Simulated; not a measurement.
# The hydrogen interstitial H_i (6-fold void) in BN (P6_3mc) at charge +1

How does the lattice of BN (P6_3mc) respond to H_i (6-fold void) at charge +1, and which states lie at the filling edge? The model is a cell of 128 host atoms with 1 H put in.

Calculated with an electronic-structure code; plane-wave PAW DFT, r2SCAN; relaxation and single points of a defect supercell at fixed charge in a uniform background.

### 1. The structure

The cell holds 129 atoms: 64 B, 64 N and 1 H. Its edges and angles: a = 12.182 Å, b = 12.182 Å, c = 9.832 Å, α = 126.2°, β = 126.2°, γ = 92.6°. It derives from BN (space group P6_3mc). Nearest the centre at fractional (0.047, 0.047, 0.000): H129 at 0.00 Å, B116 at 1.67 Å, N58 at 1.67 Å, B1 at 1.67 Å, N11 at 1.67 Å, B67 at 1.67 Å, N9 at 1.67 Å, B87 at 1.97 Å. The cell carries charge +1.

Known beforehand: the electronic dielectric constant, (4.59, 4.59, 4.76), and the static one, (6.67, 6.67, 7.23), computed on the host (DFPT, PBEsol, on the r2SCAN cell), and a cell off the functional's own equilibrium shifts the ionic part.

The cell's shortest repeat is 9.8 Å.

### 2. Relaxing the atoms, r2SCAN

Each atom starts 0.05 Å or so off its site in a random direction: a symmetric start keeps its symmetry, and would miss off-centre moves and Jahn–Teller distortions. Forces are taken at one point at (¼, ¼, ¼). The cell holds 1 electron fewer than the neutral one, with a uniform background that keeps it neutral on the whole.

The input, qp1.relax/input.yaml:

```yaml
crystal:
  lattice:
    - [-3.81497882, 2.20257905, 4.20687859]
    - [3.81497882, -2.20257905, 4.20687859]
    - [1.27165961, 2.20257905, -4.20687859]
  atoms:
    - { symbol: B, position: [0.33368227, 0.16701561, 0.5] }
    - { symbol: B, position: [0.33368227, 0.66701561, 0.0] }
    - { symbol: B, position: [0.83368227, 0.16701561, 0.0] }
    - { symbol: B, position: [0.83368227, 0.66701561, 0.5] }
    - { symbol: B, position: [0.41701561, 0.08368227, 0.0] }
    - { symbol: B, position: [0.41701561, 0.58368227, 0.5] }
    - { symbol: B, position: [0.91701561, 0.08368227, 0.5] }
    - { symbol: B, position: [0.91701561, 0.58368227, 0.0] }
    - { symbol: "N", position: [0.02098439, 0.35431773, 0.0] }
    - { symbol: "N", position: [0.02098439, 0.85431773, 0.5] }
    - { symbol: "N", position: [0.52098439, 0.35431773, 0.5] }
    - { symbol: "N", position: [0.52098439, 0.85431773, 0.0] }
    - { symbol: "N", position: [0.10431773, 0.27098439, 0.5] }
    - { symbol: "N", position: [0.10431773, 0.77098439, 0.0] }
    - { symbol: "N", position: [0.60431773, 0.27098439, 0.0] }
    - { symbol: "N", position: [0.60431773, 0.77098439, 0.5] }
  supercell: [2, 2, 2]
  defects: [{ interstitial: { symbol: H, position: [0.047, 0.047, 0.0] } }]
total_charge: 1
basis:
  ecutwfc: 500
  xc_grid: 2
hamiltonian:
  xc: r2scan
  pseudopotentials: { kind: paw, paw: { folder: soft_1 } }
kpoints:
  mp_grid: { grid: [1, 1, 1], shift: [0.25, 0.25, 0.25] }
scf:
  occupations: { method: fixed }
  max_iter: 80
output:
  forces: true
  charged_corrections: { epsilon: [4.59, 4.59, 4.76], static_epsilon: [6.67, 6.67, 7.23] }
relax:
  f_tol: 0.02
  max_steps: 80
  random_displacement: { amplitude: 0.05, seed: 6602 }
checkpoint:
  write: "../qp1.relax.run"
  compress: false
  write_wavefunctions: true
  write_every: 100000
```

The run is started by

```
> dft run input.yaml --threads 8 --pin off --max-ram 22609MiB --backend cpu --events-out ev --progress --plain --runs-dir out
```

Numbers of over 12 decimals in the logs are rounded to 6 here.

The log of the run:

```text
[... repeated set-up lines and file paths are left out, and long positions are rounded to six places ...]
Engine: dft, aarch64-unknown-linux-gnu
Pseudopotentials: kind: paw
Pseudopotential: B, paw, valence charge 3, recommended cutoff 500 eV (meta_gga), soft_1/B.paw
Pseudopotential: N, paw, valence charge 5, recommended cutoff 500 eV (meta_gga), soft_1/N.paw
Pseudopotential: H, paw, valence charge 1, recommended cutoff 500 eV (meta_gga), soft_1/H.paw
Functional definition: r2SCAN
  parameter k0 = 0.174
  parameter k1 = 0.065
  parameter a1 = 4.9479
  exchange = r2scan_x(k0 = k0, k1 = k1, a1 = a1)
  correlation = r2scan_c
Crystal: 129 atoms, lattice volume = 754.123 Å³
Basis set: ecut = 500 eV, 19137 PW (Γ), exchange–correlation on 180×180×144 points (8 copies of the dense FFT grid, shifted against one another)
Bands: 385, of which v1, the nominal top of the filled ones, is band 256 counted from 1 (255 counted from 0)
Symmetry: 1 space group operations
k-points: 1
Non-local potential: B, projectors of the file, l = 0: 2, l = 1: 2, l = 2: 1
Non-local potential: N, projectors of the file, l = 0: 2, l = 1: 2, l = 2: 1
Non-local potential: H, projectors of the file, l = 0: 2, l = 1: 1
PAW form: soft (Blöchl's): semilocal exchange-correlation on the pseudo side does not see the compensation charge
PAW frozen core: B, regenerated for the run's functional (the file was generated under x = pbe(κ = 0.804, μ = 0.219515), c = pbe(β = 0.066725))
PAW frozen core: N, regenerated for the run's functional (the file was generated under x = pbe(κ = 0.804, μ = 0.219515), c = pbe(β = 0.066725))
PAW one-centre angular grid: B, 302 points (default); XC on 223 of its mesh's 2233 points in the sphere
PAW one-centre angular grid: N, 302 points (default); XC on 160 Gauss nodes
PAW one-centre angular grid: H, 302 points (default); XC on 160 Gauss nodes
Initial density: superposition of atomic densities (chi_scale 0.1, normalization cell, long waves kept (reshape's long-wave potential 0.05 eV rms))
Initial wavefunctions: pseudopotential atomic-orbital guess
Functional: x = r2scan, c = r2scan; τ floored in thin density (d = 2e-4 eV/Å³)
SCF iter   1: F=—  HF=-34851.855642 eV  |F-HF|=—  |Δ(HF+E_count)|=         —  Δρ=1.48e-1  dr2=1.36e2  dr2_τ=3.19e1  ethr=3.10e-3  ⟨swp⟩=5.0  Hψ=1306  notcnv=0  defer=126
preconditioner: auto → Resta (q_TF=auto, 2.558 Å⁻¹)  ε∞=3.5  [insulator: Δε(μ)=4.346 eV  Ē_g=19.232 eV  n_scr=188 (ndim 8)  ℏωp=30.6 eV  f_vac=0.000  ε∞_Penn≈3.5]
SCF iter   2: F=—  HF=-34829.465422 eV  |F-HF|=—  |Δ(HF+E_count)|=    2.24e1  Δρ=6.64e-2  dr2=2.18e1  dr2_τ=2.53e0  ethr=3.10e-3  ⟨swp⟩=3.0  Hψ=657  notcnv=0  defer=126
SCF iter   3: F=—  HF=-34832.975293 eV  |F-HF|=—  |Δ(HF+E_count)|=    3.51e0  Δρ=2.47e-2  dr2=3.25e0  dr2_τ=2.21e-1  ethr=3.10e-3  ⟨swp⟩=3.0  Hψ=456  notcnv=0  defer=126
SCF iter   4: F=—  HF=-34833.037601 eV  |F-HF|=—  |Δ(HF+E_count)|=   6.23e-2  Δρ=2.51e-3  dr2=1.63e-2  dr2_τ=4.17e-3  ethr=6.35e-4  ⟨swp⟩=3.0  Hψ=520  notcnv=0  defer=126
SCF iter   5: F=—  HF=-34833.051104 eV  |F-HF|=—  |Δ(HF+E_count)|=   1.35e-2  Δρ=6.45e-4  dr2=2.40e-3  dr2_τ=4.47e-4  ethr=3.17e-6  ⟨swp⟩=2.0  Hψ=519  notcnv=0  defer=127
SCF iter   6: F=—  HF=-34833.050892 eV  |F-HF|=—  |Δ(HF+E_count)|=   2.12e-4  Δρ=1.47e-4  dr2=1.31e-4  dr2_τ=2.51e-5  ethr=4.69e-7  ⟨swp⟩=2.0  Hψ=580  notcnv=0  defer=127
SCF iter   7: F=-34833.050903 eV  HF=-34833.050901 eV  |F-HF|=2.08e-6  |Δ(HF+E_count)|=   9.27e-6  Δρ=2.65e-5  dr2=2.49e-6  dr2_τ=3.68e-7  ethr=1.95e-9  ⟨swp⟩=2.0  Hψ=1162  notcnv=0
SCF 1 converged in 7 iterations: F = -34833.050903 eV  dr2 = 2.49e-6
  greatest PAW one-centre occupation: 0.807 electrons in one spin orbital (limit 2), on the N atom at site 125 (counted from 0), in its partial waves of l = 0
relax step   1: F+E_penalty+E_count = -34833.05090338 eV  Δ(F+E_penalty+E_count) = +0.000e0 eV  max|allowed force component| = 3.011e0 eV/Å  Δτ_max = 0.0000 Å  (7 SCF iters, dr2 threshold 1.00e-5 eV, accepted)
[... the SCF cycles and remarks between the steps are left out from here to the last step ...]
relax step   2: F+E_penalty+E_count = -34837.62625185 eV  Δ(F+E_penalty+E_count) = -4.575e0 eV  max|allowed force component| = 1.765e0 eV/Å  Δτ_max = 0.0790 Å  (5 SCF iters, dr2 threshold 1.00e-4 eV, accepted)
relax step   3: F+E_penalty+E_count = -34839.18235572 eV  Δ(F+E_penalty+E_count) = -1.556e0 eV  max|allowed force component| = 1.692e0 eV/Å  Δτ_max = 0.1846 Å  (5 SCF iters, dr2 threshold 1.00e-4 eV, accepted)
relax step   4: F+E_penalty+E_count = -34839.62452272 eV  Δ(F+E_penalty+E_count) = -4.422e-1 eV  max|allowed force component| = 1.352e0 eV/Å  Δτ_max = 0.1803 Å  (4 SCF iters, dr2 threshold 1.00e-4 eV, accepted)
relax step   5: F+E_penalty+E_count = -34840.04035730 eV  Δ(F+E_penalty+E_count) = -4.158e-1 eV  max|allowed force component| = 8.111e-1 eV/Å  Δτ_max = 0.1954 Å  (5 SCF iters, dr2 threshold 1.00e-4 eV, accepted)
relax step   6: F+E_penalty+E_count = -34839.97237476 eV  Δ(F+E_penalty+E_count) = +6.798e-2 eV  max|allowed force component| = 3.289e0 eV/Å  Δτ_max = 0.1988 Å  (5 SCF iters, dr2 threshold 1.00e-4 eV, rejected (line search))
relax step   7: F+E_penalty+E_count = -34840.16928772 eV  Δ(F+E_penalty+E_count) = -1.289e-1 eV  max|allowed force component| = 3.538e-1 eV/Å  Δτ_max = 0.0994 Å  (6 SCF iters, accepted)
relax step   8: F+E_penalty+E_count = -34840.22148148 eV  Δ(F+E_penalty+E_count) = -5.219e-2 eV  max|allowed force component| = 2.866e-1 eV/Å  Δτ_max = 0.1000 Å  (4 SCF iters, dr2 threshold 2.38e-5 eV, accepted)
relax step   9: F+E_penalty+E_count = -34840.27644619 eV  Δ(F+E_penalty+E_count) = -5.496e-2 eV  max|allowed force component| = 5.483e-1 eV/Å  Δτ_max = 0.1428 Å  (5 SCF iters, dr2 threshold 1.56e-5 eV, accepted)
relax step  10: F+E_penalty+E_count = -34840.22218299 eV  Δ(F+E_penalty+E_count) = +5.426e-2 eV  max|allowed force component| = 2.513e0 eV/Å  Δτ_max = 0.1953 Å  (5 SCF iters, dr2 threshold 1.00e-4 eV, rejected (line search))
relax step  11: F+E_penalty+E_count = -34840.32444860 eV  Δ(F+E_penalty+E_count) = -4.800e-2 eV  max|allowed force component| = 4.106e-1 eV/Å  Δτ_max = 0.0977 Å  (7 SCF iters, accepted)
relax step  12: F+E_penalty+E_count = -34840.34785874 eV  Δ(F+E_penalty+E_count) = -2.341e-2 eV  max|allowed force component| = 3.555e-1 eV/Å  Δτ_max = 0.0976 Å  (5 SCF iters, dr2 threshold 9.46e-5 eV, accepted)
relax step  13: F+E_penalty+E_count = -34840.33930115 eV  Δ(F+E_penalty+E_count) = +8.558e-3 eV  max|allowed force component| = 3.964e-1 eV/Å  Δτ_max = 0.1500 Å  (4 SCF iters, dr2 threshold 7.09e-5 eV, rejected (line search))
relax step  14: F+E_penalty+E_count = -34840.35538346 eV  Δ(F+E_penalty+E_count) = -7.525e-3 eV  max|allowed force component| = 1.199e-1 eV/Å  Δτ_max = 0.0729 Å  (6 SCF iters, accepted)
relax step  15: F+E_penalty+E_count = -34840.35755648 eV  Δ(F+E_penalty+E_count) = -2.173e-3 eV  max|allowed force component| = 3.629e-2 eV/Å  Δτ_max = 0.0409 Å  (4 SCF iters, dr2 threshold 1.63e-6 eV, accepted)
relax step  16: F+E_penalty+E_count = -34840.35731692 eV  Δ(F+E_penalty+E_count) = +2.396e-4 eV  max|allowed force component| = 5.472e-2 eV/Å  Δτ_max = 0.0029 Å  (5 SCF iters, rejected (line search))
SCF iter   1: F=—  HF=-34840.357930 eV  |F-HF|=—  |Δ(HF+E_count)|=         —  Δρ=1.97e-4  dr2=2.18e-4  dr2_τ=4.89e-4  ethr=4.29e-7  ⟨swp⟩=4.0  Hψ=726  notcnv=0  defer=127
SCF iter   2: F=—  HF=-34840.357960 eV  |F-HF|=—  |Δ(HF+E_count)|=   3.03e-5  Δρ=1.09e-4  dr2=5.97e-5  dr2_τ=9.70e-7  ethr=4.26e-8  ⟨swp⟩=2.0  Hψ=624  notcnv=0  defer=125
SCF iter   3: F=—  HF=-34840.357858 eV  |F-HF|=—  |Δ(HF+E_count)|=   1.03e-4  Δρ=1.14e-5  dr2=3.72e-7  dr2_τ=7.16e-8  ethr=1.17e-8  ⟨swp⟩=2.0  Hψ=497  notcnv=0  defer=124
SCF iter   4: F=-34840.357858 eV  HF=-34840.357858 eV  |F-HF|=3.82e-9  |Δ(HF+E_count)|=   2.47e-7  Δρ=3.14e-6  dr2=3.68e-8  dr2_τ=6.01e-9  ethr=1.95e-11  ⟨swp⟩=4.0  Hψ=1073  notcnv=0
SCF 17 converged in 4 iterations: F = -34840.357858 eV  dr2 = 3.68e-8
relax step  17: F+E_penalty+E_count = -34840.35785779 eV  Δ(F+E_penalty+E_count) = -3.013e-4 eV  max|allowed force component| = 8.916e-3 eV/Å  Δτ_max = 0.0014 Å  (4 SCF iters, accepted)
NSCF: frozen V_eff on 1 k-points
the band table was solved once a step of the walk had ended and its energy, with any forces and stress, was formed, with the checks that follow a solve (1925 applications of the Hamiltonian). They found nothing against the state; [...]
iter 1 solved again at ethr=7.21e-12 eV; its pass at ethr=3.10e-3 eV (dr2=3.69e-8 eV) is discarded
SCF iter   1: F=—  HF=-34840.357858 eV  |F-HF|=—  |Δ(HF+E_count)|=         —  Δρ=3.14e-6  dr2=3.69e-8  dr2_τ=6.03e-9  ethr=7.21e-12  ⟨swp⟩=1.0  Hψ=1069  notcnv=0
SCF iter   2: F=-34840.357858 eV  HF=-34840.357858 eV  |F-HF|=5.57e-9  |Δ(HF+E_count)|=   4.95e-9  Δρ=1.69e-6  dr2=9.59e-9  dr2_τ=8.03e-10  ethr=7.20e-12  ⟨swp⟩=3.0  Hψ=823  notcnv=0
SCF 18 converged in 2 iterations: F = -34840.357858 eV  dr2 = 9.59e-9
NSCF: frozen V_eff on 1 k-points
the band table was solved once a step of the walk had ended and its energy, with any forces and stress, was formed, with the checks that follow a solve (1184 applications of the Hamiltonian). They found nothing against the state; [...]
SCF converged after 2 iterations
Free energy (F): -34840.357858 eV
Harris-Foulkes:  -34840.357858 eV  (|F-HF|=5.57e-9)
Internal energy: -34840.357858 eV  (E = F + TS)
E sigma→0 (E₀):  -34840.357858 eV
Fermi energy:    10.770262 eV
--- Per-component energies (eV) ---
  E_band       = 1404.797131
  E_kinetic    = 11785.426625
  E_local      = -10233.129541  (includes V_loc(G=0)·N_el)
  E_nonlocal   = 2667.092467
  E_hartree    = 3201.155981
  E_xc         = -5888.402341
  E_vxc        = -8106.874082  (∫ρ·V_xc dr)
  E_paw        = -13429.860779  (= ΣΔE_a)
  E_vpaw       = -1552.218355  (= ΣTr[D̂ρ^β])
  E_aug_tail   = 0.001303  (compensation charges beyond the density's cutoff)
  E_vtau       = 442.186654  (kinetic-family band-sum trace: ∫τ·v_τ [+ j·A + Jᵃ·Aᵃ] dr)
  E_ewald      = -22939.569122
  E_core_change = -3.072450  (= ΣΔE_core)
  E_smearing   = -0.000000  (= −TS)
  E_closure    = 0.000000  (closes the sum)
  E_deformation_potential = 20.872744  (in the stress; not in F)
  Σ components = -34840.357858   (vs F -34840.357858, Δ=0.00e0)
--- Forces (eV/Å), atoms counted from 1 ---
  atom   1  B     -0.00056992     0.00026726    -0.00120237
  atom   2  B     -0.00110702    -0.00409345     0.00108163
  [... 3 atoms left out ...]
  atom   6  B      0.00325148    -0.00425511     0.00022454
  [... 2 atoms left out ...]
  atom   9  N     -0.00554402     0.00886771    -0.00201575
  [... 1 atom left out ...]
  atom  11  N      0.00155049     0.00242420     0.00042443
  [... 1 atom left out ...]
  atom  13  N     -0.00342954    -0.00306157     0.00203748
  [... 44 atoms left out ...]
  atom  58  N     -0.00372618     0.00131565    -0.00281802
  [... 8 atoms left out ...]
  atom  67  B     -0.00094085    -0.00150475     0.00069384
  [... 19 atoms left out ...]
  atom  87  B      0.00144257     0.00306263    -0.00030134
  [... 28 atoms left out ...]
  atom 116  B     -0.00008067    -0.00097558    -0.00005119
  [... 12 atoms left out ...]
  atom 129  H      0.00366141    -0.00768199    -0.00318190
  max |Σ_I F_I| component: 4.08e-3 eV/Å
--- Charged-cell corrections in eV (Makov–Payne, q = +1.000 e, ε = [6.670, 6.670, 7.230]) ---
  F (periodic)     = -34840.357858  (uncorrected; the corrections below are reported, never added to it)
  E_corr1          = +0.332782  (monopole, q²α_M/2ε̄L, of the cell on which ε is isotropic)
  F Makov-Payne    = -34840.025075  (F + E_corr1; no measured alignment; for a localised charge, not one spread in a band: unchecked)
  no potential alignment in this run, which stands beside a crystal: run the host's input off dft write-host-input, and read the two finished runs by dft place-levels (neither reads a slab, a wire or a sheet, whose cell leaves a vacuum)
--- Band table (eV) ---
  k-point 0: bands = ["-10.1147", "-9.7983", "-9.3751", "-9.2286", [... 377 left out ...] "23.9301", "23.9576", "24.0144", "24.1248"]
--- Relaxed structure (17 steps of the walk, 13 accepted, 0 SCFs on fresh bases) ---
  F+E_penalty+E_count = -34840.35785779 eV   max|allowed force component| = 8.916e-3 eV/Å
  atoms:
    - { symbol: B, position: [0.165872, 0.081913, 0.250148] }
    - { symbol: B, position: [0.164693, 0.330536, -0.002345] }
    [... 3 atoms left out ...]
    - { symbol: B, position: [0.260210, 0.324311, 0.316638] }
    [... 2 atoms left out ...]
    - { symbol: N, position: [-0.017738, 0.156847, -0.037185] }
    [... 1 atom left out ...]
    - { symbol: N, position: [0.264276, 0.179123, 0.254772] }
    [... 1 atom left out ...]
    - { symbol: N, position: [0.049822, 0.133595, 0.245230] }
    [... 44 atoms left out ...]
    - { symbol: N, position: [0.009136, 0.926023, 0.748697] }
    [... 8 atoms left out ...]
    - { symbol: B, position: [0.903762, 0.073745, -0.012901] }
    [... 19 atoms left out ...]
    - { symbol: B, position: [0.947367, 0.030952, 0.729579] }
    [... 28 atoms left out ...]
    - { symbol: B, position: [0.915488, 0.831133, 0.748011] }
    [... 12 atoms left out ...]
    - { symbol: H, position: [0.091182, 0.173985, 0.080095] }
```

Wall time 6.9 min (8 threads of Arm Neoverse V2, shared host); peak memory 2.8 GiB; 31 min of CPU time.

Step by step:

```tsv
step	energy less that of the first step (eV)	largest force component (eV/Å)
1	0.0000	3.0107
2	-4.5753	1.7648
3	-6.1315	1.6922
4	-6.5736	1.3520
5	-6.9895	0.8111
6	-6.9215	3.2886
7	-7.1184	0.3538
8	-7.1706	0.2866
9	-7.2255	0.5483
10	-7.1713	2.5127
11	-7.2735	0.4106
12	-7.2970	0.3555
13	-7.2884	0.3964
14	-7.3045	0.1199
15	-7.3067	0.0363
16	-7.3064	0.0547
17	-7.3070	0.0089
```

Relaxation steps 6, 10, 13, 16 were tried and not accepted.

The atoms that moved most (Å, from the sites as typed, ahead of the random displacement, the mean shift of all atoms taken out):

```tsv
atom	dx	dy	dz	length
H129	0.840	-0.013	0.768	1.138
B6	0.027	0.377	0.149	0.406
N9	-0.030	-0.200	-0.094	0.223
B67	-0.003	-0.073	-0.082	0.110
B87	-0.045	-0.093	-0.012	0.104
B24	-0.019	0.060	0.011	0.064
N124	-0.030	-0.047	-0.012	0.057
B55	0.012	0.050	0.005	0.052
```

The largest force component ends at 0.0089 eV/Å, within the tolerance of 0.02 eV/Å. The energy fell by 7.31 eV, counted from the randomly displaced start.

Neighbours of H129 at the end:

```tsv
atom	distance (Å)
N9	1.008
B6	1.400
N11	1.726
B87	1.862
B67	1.870
N58	2.231
N13	2.241
N28	2.272
N16	2.314
B5	2.319
B1	2.322
B72	2.331
```

Among the bonds that opened: B6–N9 1.56 to 2.19 Å.

Among the atoms that came to bonding distance: N9–H129 1.01 Å (from 1.67).

[end of part 1 of 2]

[Logs are printed without paths, hosts, clocks, repeated set-up lines and the standing remarks that a program may print on its own settings, such as how far it seeks lower states.]

[Hosts, paths, dates, database ids (printed as entryN), source tags and the programs' standing remarks are cut or masked in the printed files.]

[A defect's name tells the site on which it was built; relaxed atoms can leave that site.]

[For some hosts the program warned that the k-mesh of the response run may be too coarse for force constants and the static dielectric constant; such warnings are not shown here.]
